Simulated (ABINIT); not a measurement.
# In2S3 (R-3c): a self-consistent loop beyond G0W0, cycle by cycle, part 2 of 4

Aim: iterate the self-energy on In2S3 (R-3c) and follow the gap from cycle to cycle.

ABINIT 10.8.3; PBEsol and many-body steps on it, plane waves. Known limits of the many-body steps: not at the basis limit; mesh may overstate the screening; no spin-orbit coupling; coarse k mesh.

So far. Step 4 (G0W0): The gap on the mesh goes from 0.62 eV to 1.63 eV, a correction of +1.01 eV. Step 5 (QSGW, cycle 1): Against G0W0 in ABINIT (2×2×2 mesh, 185 bands, screening to 87.1 eV, Godby-Needs plasmon pole), the gap moves by +0.239 eV.

## Step 6: Screening, 2×2×2 mesh, 185 bands, screening to 87.1 eV

This step: RPA screening on PBEsol, plane waves, norm-conserving pseudopotentials.

File run.abi:

```
acell 3*1.0 Angstrom
rprim 
  3.280500000020 1.893997558088 5.856666666700
  -3.280500000020 1.893997558088 5.856666666700
  0.000000000000 -3.787995116177 5.856666666700
ntypat 2
znucl 49 16
natom 10
typat 1 1 1 1 2 2 2 2 2 2
xred 
  0.355000000000 0.355000000000 0.355000000000
  0.145000000000 0.145000000000 0.145000000000
  0.645000000000 0.645000000000 0.645000000000
  0.855000000000 0.855000000000 0.855000000000
  0.560000000000 0.940000000000 0.250000000000
  0.250000000000 0.560000000000 0.940000000000
  0.940000000000 0.250000000000 0.560000000000
  0.440000000000 0.060000000000 0.750000000000
  0.750000000000 0.440000000000 0.060000000000
  0.060000000000 0.750000000000 0.440000000000
pp_dirpath "pseudos"
pseudos "In.upf, S.upf"
ecut 33
ngkpt 2 2 2
nshiftk 1
shiftk 0 0 0
kptopt 1
chksymbreak 0
istwfk *1
occopt 1
irdwfk 1
optdriver 3
nband 185
ecuteps 3.2
inclvkb 2
awtr 1
symchi 1
gwcalctyp 28
mbpt_sciss 1.130 eV
nqptdm 1
qptdm 
  0 0 0
indata_prefix "in"
outdata_prefix "out"
tmpdata_prefix "tmp"
```

Command:

```bash
$ OMP_NUM_THREADS=1 mpirun -n 8 abinit run.abi > log
```

The log of the run:

```text
.Version 10.8.3 of ABINIT. v10.8.2 released Aug 2026.

 Symmetries : space group R-3 c (#167); Bravais hR (rhombohedral)
[... echo of the input left out ...]
== DATASET  1 ==================================================================
-   mpi_nproc: 8, omp_nthreads: 1 (-1 if OMP is not activated)

--- !DatasetInfo
iteration_state: {dtset: 1, }
dimensions: {natom: 10, nkpt: 4, mband: 185, nsppol: 1, nspinor: 1, nspden: 1, mpw: 13350, }
cutoff_energies: {ecut:  33.0, pawecutdg:  -1.0, }
electrons: {nelect:   1.20000000E+02, charge:   0.00000000E+00, occopt:   1.00000000E+00, tsmear:   1.00000000E-02, }

 SCREENING: Calculation of the susceptibility and dielectric matrices

 Based on a program developped by R.W. Godby, V. Olevano, G. Onida, and L. Reining.
 Incorporated in ABINIT by V. Olevano, G.-M. Rignanese, and M. Torrent.
.Using double precision arithmetic ; gwpc =  8

[... cell and pseudopotentials left out ...]
--------------------------------------------------------------------------------

 ==== K-mesh for the wavefunctions ====
 Number of points in the irreducible wedge :     4
[... list of points left out ...]
 Together with 12 symmetry operations and time-reversal symmetry
 yields     8 points in the full Brillouin Zone.

 ==== Q-mesh for the screening function ====
 Number of points in the irreducible wedge :     4
[... list of points left out ...]
 Together with 12 symmetry operations and time-reversal symmetry
 yields     8 points in the full Brillouin Zone.

 setmesh: FFT mesh size selected  =    48x   48x   48
          total number of points  =       110592

 vcoul_init : cutoff-mode = AUXILIARY_FUNCTION
 q-points for optical limit:   1
     1)      0.000010    0.000020    0.000030

 Dielectric matrix will be calculated only for some
 selected q points provided by the user through the input variables
 nqptdm and qptdm

- screening: taking advantage of time-reversal symmetry
- Maximum band index for partially occupied states nbvw = 60
- Remaining bands to be divided among processors   nbcw = 125
- Number of bands treated by each node ~15

 rdqps: reading QP wavefunctions of the previous step
        looking for file in_QPS
 file not found, 1st iteration initialized with KS eigenelements

 screening : performing a first self-consistency
 update of the energies in W by a scissor operator
 applying a scissor operator of [eV] :   1.130

 Number of electrons calculated from density =  120.0000; Expected =  120.0000
 average of density, n =  0.081445
 r_s =    1.4311
 omega_plasma =   27.5288 [eV]

 calculating chi0 at frequencies [eV] :
  1    0.000000E+00    0.000000E+00
  2    0.000000E+00    2.752880E+01

--------------------------------------------------------------------------------
  q-point number  1        q = ( 0.000000, 0.000000, 0.000000) [r.l.u.]
--------------------------------------------------------------------------------
[... chi0 elements left out ...]
 For q-point:  0.000010 0.000020 0.000030
  dielectric constant =  20.8262
  dielectric constant without local fields =  21.6489

  Average fulfillment of the sum rule on Im[epsilon] for q-point    1 :     40.75  [%]
[... wings left out ...]
== END DATASET(S) ==============================================================
================================================================================

 -outvars: echo values of variables after computation  --------
           etotal      0.0000000000E+00
            nband         185
             nkpt           4
          spgroup         167
 [... the other variables as echoed above ...]

 Calculation completed.
```

Elapsed: 46 s, on 8 MPI ranks of AMD EPYC 9R45, shared host; peak memory 6.4 GiB.

This step gave:

```
ε∞ with local fields, on this mesh, along the program's q direction : 20.83
the same without local fields                                       : 21.65
plasma frequency                                                    : 27.53 eV
plane waves in the screening matrix                                 : 405
```

This screening uses the functional's bands under a rigid shift, the mean opening of the cycle before.

## Step 7: Screening, 2×2×2 mesh, 185 bands, screening to 87.1 eV

This step: RPA screening on PBEsol from quasiparticle energies and orbitals, plane waves, norm-conserving pseudopotentials.

Changes to run.abi since step 6:

```diff
@@ -37,7 +37,9 @@
 symchi 1
+irdqps 1
 gwcalctyp 28
-mbpt_sciss 1.130 eV
-nqptdm 1
+nqptdm 3
 qptdm 
-  0 0 0
+  0.5000000000 0.0000000000 0.0000000000
+  0.5000000000 0.5000000000 0.0000000000
+  0.5000000000 0.5000000000 0.5000000000
 indata_prefix "in"
```

File mrgscr.stdin:

```
2
merged
q0_SCR
out_SCR
1
```

Command:

```bash
$ OMP_NUM_THREADS=1 mpirun -n 8 abinit run.abi > log; mrgscr < mrgscr.stdin
```

The log of the run:

```text
.Version 10.8.3 of ABINIT. v10.8.2 released Aug 2026.

 Symmetries : space group R-3 c (#167); Bravais hR (rhombohedral)
[... echo of the input left out ...]
== DATASET  1 ==================================================================
-   mpi_nproc: 8, omp_nthreads: 1 (-1 if OMP is not activated)

--- !DatasetInfo
iteration_state: {dtset: 1, }
dimensions: {natom: 10, nkpt: 4, mband: 185, nsppol: 1, nspinor: 1, nspden: 1, mpw: 13350, }
cutoff_energies: {ecut:  33.0, pawecutdg:  -1.0, }
[...]
q-point number  1        q = ( 0.500000, 0.000000, 0.000000) [r.l.u.]
--------------------------------------------------------------------------------
[... chi0 elements left out ...]
  Average fulfillment of the sum rule on Im[epsilon] for q-point    2 :     42.87  [%]

--------------------------------------------------------------------------------
  q-point number  2        q = ( 0.500000, 0.500000, 0.000000) [r.l.u.]
--------------------------------------------------------------------------------
[... chi0 elements left out ...]
  Average fulfillment of the sum rule on Im[epsilon] for q-point    3 :     42.30  [%]

 [... 1 further q-points ...]
```

It took 18 s on 8 MPI ranks; peak memory 5.4 GiB.

This step gave:

* plasma frequency: 27.53 eV
* plane waves in the screening matrix: 405

This screening reads the quasiparticle levels of the cycle before.

## Step 8: QSGW, cycle 2

The corrected levels of the last cycle go back in.

This step: QSGW on PBEsol, plane waves, norm-conserving pseudopotentials.

Changes to run.abi since step 7:

```diff
@@ -31,12 +31,10 @@
 irdwfk 1
-optdriver 3
+optdriver 4
 nband 185
-ecuteps 3.2
-inclvkb 2
-awtr 1
-symchi 1
-irdqps 1
 gwcalctyp 28
-nqptdm 3
-qptdm 
+ecutsigx 33
+symsigma 0
+nkptgw 4
+kptgw 
+  0.0000000000 0.0000000000 0.0000000000
   0.5000000000 0.0000000000 0.0000000000
@@ -44,2 +42,12 @@
   0.5000000000 0.5000000000 0.5000000000
+bdgw 
+  43 70
+  43 70
+  43 70
+  43 70
+ecuteps 3.2
+irdscr 1
+ppmodel 1
+irdqps 1
+rhoqpmix 0.3
 indata_prefix "in"
```

Command:

```bash
$ OMP_NUM_THREADS=1 mpirun -n 8 abinit run.abi > log
```

The log of the run:

```text
.Version 10.8.3 of ABINIT. v10.8.2 released Aug 2026.

 Symmetries : space group R-3 c (#167); Bravais hR (rhombohedral)
[... echo of the input left out ...]
== DATASET  1 ==================================================================
-   mpi_nproc: 8, omp_nthreads: 1 (-1 if OMP is not activated)

--- !DatasetInfo
iteration_state: {dtset: 1, }
dimensions: {natom: 10, nkpt: 4, mband: 185, nsppol: 1, nspinor: 1, nspden: 1, mpw: 13350, }
cutoff_energies: {ecut:  33.0, pawecutdg:  -1.0, }
[...]
.  kptgw no:  2; Maximum DeltaE = (   0.000   0.000) for band index:  2
.  kptgw no:  3; Maximum DeltaE = (  -0.128   0.000) for band index:  2
.  kptgw no:  4; Maximum DeltaE = (  -0.130   0.000) for band index:  2

== END DATASET(S) ==============================================================
================================================================================

 -outvars: echo values of variables after computation  --------
           etotal      0.0000000000E+00
            nband         185
             nkpt           4
          spgroup         167
 [... the other variables as echoed above ...]

 Calculation completed.
```

It took 79 s on 8 MPI ranks; peak memory 9.2 GiB.

This step gave:

* quasiparticle gap on the mesh: 2.007 eV
* gap of the density functional on the mesh: 0.6218 eV
* k of the valence top: 0.5, 0, 0
* k of the conduction bottom: 0, 0, 0
* least direct quasiparticle gap on the computed points: 2.096 eV

Against the cycle before, the gap moves by +0.135 eV.

## Step 9: Screening, 2×2×2 mesh, 185 bands, screening to 87.1 eV

This step: RPA screening on PBEsol, plane waves, norm-conserving pseudopotentials.

Changes to run.abi since step 8:

```diff
@@ -31,23 +31,13 @@
 irdwfk 1
-optdriver 4
+optdriver 3
 nband 185
+ecuteps 3.2
+inclvkb 2
+awtr 1
+symchi 1
 gwcalctyp 28
-ecutsigx 33
-symsigma 0
-nkptgw 4
-kptgw 
-  0.0000000000 0.0000000000 0.0000000000
-  0.5000000000 0.0000000000 0.0000000000
-  0.5000000000 0.5000000000 0.0000000000
-  0.5000000000 0.5000000000 0.5000000000
-bdgw 
-  43 70
-  43 70
-  43 70
-  43 70
-ecuteps 3.2
-irdscr 1
-ppmodel 1
-irdqps 1
-rhoqpmix 0.3
+mbpt_sciss 1.257 eV
+nqptdm 1
+qptdm 
+  0 0 0
 indata_prefix "in"
```

The log of the run:

```text
.Version 10.8.3 of ABINIT. v10.8.2 released Aug 2026.

 Symmetries : space group R-3 c (#167); Bravais hR (rhombohedral)
[... echo of the input left out ...]
== DATASET  1 ==================================================================
-   mpi_nproc: 8, omp_nthreads: 1 (-1 if OMP is not activated)

--- !DatasetInfo
iteration_state: {dtset: 1, }
dimensions: {natom: 10, nkpt: 4, mband: 185, nsppol: 1, nspinor: 1, nspden: 1, mpw: 13350, }
cutoff_energies: {ecut:  33.0, pawecutdg:  -1.0, }
[...]
[... chi0 elements left out ...]
 For q-point:  0.000010 0.000020 0.000030
  dielectric constant =  19.8580
  dielectric constant without local fields =  20.6352

  Average fulfillment of the sum rule on Im[epsilon] for q-point    1 :     41.02  [%]
[... wings left out ...]
== END DATASET(S) ==============================================================
================================================================================

 -outvars: echo values of variables after computation  --------
           etotal      0.0000000000E+00
            nband         185
             nkpt           4
          spgroup         167
 [... the other variables as echoed above ...]

 Calculation completed.
```

It took 48 s on 8 MPI ranks; peak memory 6.4 GiB.

This step gave:

| Item | Value |
| --- | --- |
| ε∞ with local fields, on this mesh, along the program's q direction | 19.86 |
| the same without local fields | 20.64 |
| plasma frequency | 27.53 eV |
| plane waves in the screening matrix | 405 |

This screening uses the functional's bands under a rigid shift, the mean opening of the cycle before.

## Step 10: Screening, 2×2×2 mesh, 185 bands, screening to 87.1 eV

This step: RPA screening on PBEsol from quasiparticle energies and orbitals, plane waves, norm-conserving pseudopotentials.

Changes to run.abi since step 9:

```diff
@@ -37,7 +37,9 @@
 symchi 1
+irdqps 1
 gwcalctyp 28
-mbpt_sciss 1.257 eV
-nqptdm 1
+nqptdm 3
 qptdm 
-  0 0 0
+  0.5000000000 0.0000000000 0.0000000000
+  0.5000000000 0.5000000000 0.0000000000
+  0.5000000000 0.5000000000 0.5000000000
 indata_prefix "in"
```

mrgscr.stdin is that of step 7.

Command:

```bash
$ OMP_NUM_THREADS=1 mpirun -n 8 abinit run.abi > log; mrgscr < mrgscr.stdin
```

The log of the run:

```text
.Version 10.8.3 of ABINIT. v10.8.2 released Aug 2026.

 Symmetries : space group R-3 c (#167); Bravais hR (rhombohedral)
[... echo of the input left out ...]
== DATASET  1 ==================================================================
-   mpi_nproc: 8, omp_nthreads: 1 (-1 if OMP is not activated)

--- !DatasetInfo
iteration_state: {dtset: 1, }
dimensions: {natom: 10, nkpt: 4, mband: 185, nsppol: 1, nspinor: 1, nspden: 1, mpw: 13350, }
cutoff_energies: {ecut:  33.0, pawecutdg:  -1.0, }
[...]
q-point number  1        q = ( 0.500000, 0.000000, 0.000000) [r.l.u.]
--------------------------------------------------------------------------------
[... chi0 elements left out ...]
  Average fulfillment of the sum rule on Im[epsilon] for q-point    2 :     43.13  [%]

--------------------------------------------------------------------------------
  q-point number  2        q = ( 0.500000, 0.500000, 0.000000) [r.l.u.]
--------------------------------------------------------------------------------
[... chi0 elements left out ...]
  Average fulfillment of the sum rule on Im[epsilon] for q-point    3 :     42.54  [%]

 [... 1 further q-points ...]
```

It took 18 s on 8 MPI ranks; peak memory 5.4 GiB; 2.4 min of CPU time.

This step gave:

* plasma frequency: 27.53 eV
* plane waves in the screening matrix: 405

This screening reads the quasiparticle levels of the cycle before.

## Step 11: QSGW, cycle 3

This step: QSGW on PBEsol, plane waves, norm-conserving pseudopotentials.

Changes to run.abi since step 10:

```diff
@@ -31,12 +31,10 @@
 irdwfk 1
-optdriver 3
+optdriver 4
 nband 185
-ecuteps 3.2
-inclvkb 2
-awtr 1
-symchi 1
-irdqps 1
 gwcalctyp 28
-nqptdm 3
-qptdm 
+ecutsigx 33
+symsigma 0
+nkptgw 4
+kptgw 
+  0.0000000000 0.0000000000 0.0000000000
   0.5000000000 0.0000000000 0.0000000000
@@ -44,2 +42,12 @@
   0.5000000000 0.5000000000 0.5000000000
+bdgw 
+  43 70
+  43 70
+  43 70
+  43 70
+ecuteps 3.2
+irdscr 1
+ppmodel 1
+irdqps 1
+rhoqpmix 0.3
 indata_prefix "in"
```

Command:

```bash
$ OMP_NUM_THREADS=1 mpirun -n 8 abinit run.abi > log
```

The log of the run:

```text
.Version 10.8.3 of ABINIT. v10.8.2 released Aug 2026.

 Symmetries : space group R-3 c (#167); Bravais hR (rhombohedral)
[... echo of the input left out ...]
== DATASET  1 ==================================================================
-   mpi_nproc: 8, omp_nthreads: 1 (-1 if OMP is not activated)

--- !DatasetInfo
iteration_state: {dtset: 1, }
dimensions: {natom: 10, nkpt: 4, mband: 185, nsppol: 1, nspinor: 1, nspden: 1, mpw: 13350, }
cutoff_energies: {ecut:  33.0, pawecutdg:  -1.0, }
[...]
.  kptgw no:  2; Maximum DeltaE = (  -0.007   0.000) for band index: 17
.  kptgw no:  3; Maximum DeltaE = (  -0.002   0.003) for band index: 18
.  kptgw no:  4; Maximum DeltaE = (   0.014   0.000) for band index:  9

== END DATASET(S) ==============================================================
================================================================================

 -outvars: echo values of variables after computation  --------
           etotal      0.0000000000E+00
            nband         185
             nkpt           4
          spgroup         167
 [... the other variables as echoed above ...]

 Calculation completed.
```

It took 82 s on 8 MPI ranks; peak memory 9.2 GiB.

This step gave:

```
quasiparticle gap on the mesh                         : 1.971 eV
gap of the density functional on the mesh             : 0.6218 eV
k of the valence top                                  : 0.5, 0, 0
k of the conduction bottom                            : 0, 0, 0
least direct quasiparticle gap on the computed points : 2.060 eV
```

Against the cycle before, the gap moves by −0.036 eV.

## Step 12: Screening, 2×2×2 mesh, 185 bands, screening to 87.1 eV

This step: RPA screening on PBEsol, plane waves, norm-conserving pseudopotentials.

Changes to run.abi since step 11:

```diff
@@ -31,23 +31,13 @@
 irdwfk 1
-optdriver 4
+optdriver 3
 nband 185
+ecuteps 3.2
+inclvkb 2
+awtr 1
+symchi 1
 gwcalctyp 28
-ecutsigx 33
-symsigma 0
-nkptgw 4
-kptgw 
-  0.0000000000 0.0000000000 0.0000000000
-  0.5000000000 0.0000000000 0.0000000000
-  0.5000000000 0.5000000000 0.0000000000
-  0.5000000000 0.5000000000 0.5000000000
-bdgw 
-  43 70
-  43 70
-  43 70
-  43 70
-ecuteps 3.2
-irdscr 1
-ppmodel 1
-irdqps 1
-rhoqpmix 0.3
+mbpt_sciss 1.229 eV
+nqptdm 1
+qptdm 
+  0 0 0
 indata_prefix "in"
```

The log of the run:

```text
.Version 10.8.3 of ABINIT. v10.8.2 released Aug 2026.

 Symmetries : space group R-3 c (#167); Bravais hR (rhombohedral)
[... echo of the input left out ...]
== DATASET  1 ==================================================================
-   mpi_nproc: 8, omp_nthreads: 1 (-1 if OMP is not activated)

--- !DatasetInfo
iteration_state: {dtset: 1, }
dimensions: {natom: 10, nkpt: 4, mband: 185, nsppol: 1, nspinor: 1, nspden: 1, mpw: 13350, }
cutoff_energies: {ecut:  33.0, pawecutdg:  -1.0, }
[...]
[... chi0 elements left out ...]
 For q-point:  0.000010 0.000020 0.000030
  dielectric constant =  20.0620
  dielectric constant without local fields =  20.8486

  Average fulfillment of the sum rule on Im[epsilon] for q-point    1 :     40.96  [%]
[... wings left out ...]
== END DATASET(S) ==============================================================
================================================================================

 -outvars: echo values of variables after computation  --------
           etotal      0.0000000000E+00
            nband         185
             nkpt           4
          spgroup         167
 [... the other variables as echoed above ...]

 Calculation completed.
```

It took 53 s on 8 MPI ranks; peak memory 6.4 GiB; 7.1 min of CPU time.

Numbers from this step:

```yaml
eps_infinity_with_local_fields_on_this_mesh_along_the_program_s_q_direction: 20.06
the_same_without_local_fields: 20.85
plasma_frequency: 27.53 eV
plane_waves_in_the_screening_matrix: 405
```

This screening uses the functional's bands under a rigid shift, the mean opening of the cycle before.

## Step 13: Screening, 2×2×2 mesh, 185 bands, screening to 87.1 eV

This step: RPA screening on PBEsol from quasiparticle energies and orbitals, plane waves, norm-conserving pseudopotentials.

Changes to run.abi since step 12:

```diff
@@ -37,7 +37,9 @@
 symchi 1
+irdqps 1
 gwcalctyp 28
-mbpt_sciss 1.229 eV
-nqptdm 1
+nqptdm 3
 qptdm 
-  0 0 0
+  0.5000000000 0.0000000000 0.0000000000
+  0.5000000000 0.5000000000 0.0000000000
+  0.5000000000 0.5000000000 0.5000000000
 indata_prefix "in"
```

mrgscr.stdin is that of step 10.

Command:

```bash
$ OMP_NUM_THREADS=1 mpirun -n 8 abinit run.abi > log; mrgscr < mrgscr.stdin
```

The log of the run:

```text
.Version 10.8.3 of ABINIT. v10.8.2 released Aug 2026.

 Symmetries : space group R-3 c (#167); Bravais hR (rhombohedral)
[... echo of the input left out ...]
== DATASET  1 ==================================================================
-   mpi_nproc: 8, omp_nthreads: 1 (-1 if OMP is not activated)

--- !DatasetInfo
iteration_state: {dtset: 1, }
dimensions: {natom: 10, nkpt: 4, mband: 185, nsppol: 1, nspinor: 1, nspden: 1, mpw: 13350, }
cutoff_energies: {ecut:  33.0, pawecutdg:  -1.0, }
[...]
q-point number  1        q = ( 0.500000, 0.000000, 0.000000) [r.l.u.]
--------------------------------------------------------------------------------
[... chi0 elements left out ...]
  Average fulfillment of the sum rule on Im[epsilon] for q-point    2 :     43.13  [%]

--------------------------------------------------------------------------------
  q-point number  2        q = ( 0.500000, 0.500000, 0.000000) [r.l.u.]
--------------------------------------------------------------------------------
[... chi0 elements left out ...]
  Average fulfillment of the sum rule on Im[epsilon] for q-point    3 :     42.54  [%]

 [... 1 further q-points ...]
```

Run time: 22 s. Hardware: 8 MPI ranks; peak memory 5.4 GiB.

This step gave:

* plasma frequency: 27.53 eV
* plane waves in the screening matrix: 405

This screening reads the quasiparticle levels of the cycle before.

[end of part 2 of 4]

[Paths, hosts, dates, memory and timing lines, banners, echoed tables and standing remarks are left out of the program output.]

[Logs are printed without paths, hosts, clocks, repeated set-up lines and the standing remarks that a program may print on its own settings, such as how far it seeks lower states.]

[Runs of the session that timed out or met a known fault of the program may be left out.]

[Hosts, paths, dates, database ids (printed as entryN), source tags and the programs' standing remarks are cut or masked in the printed files.]

[G0W0 gaps are taken among the corrected bands and points alone; a level outside them can change the order at an edge.]

[Where the unnamed code stands beside ABINIT at settings called matched, ABINIT's density can come from a denser mesh and the files from another edition; pairs whose starting gaps differed by over 0.03 eV were left out, so agreement reads better than it is.]
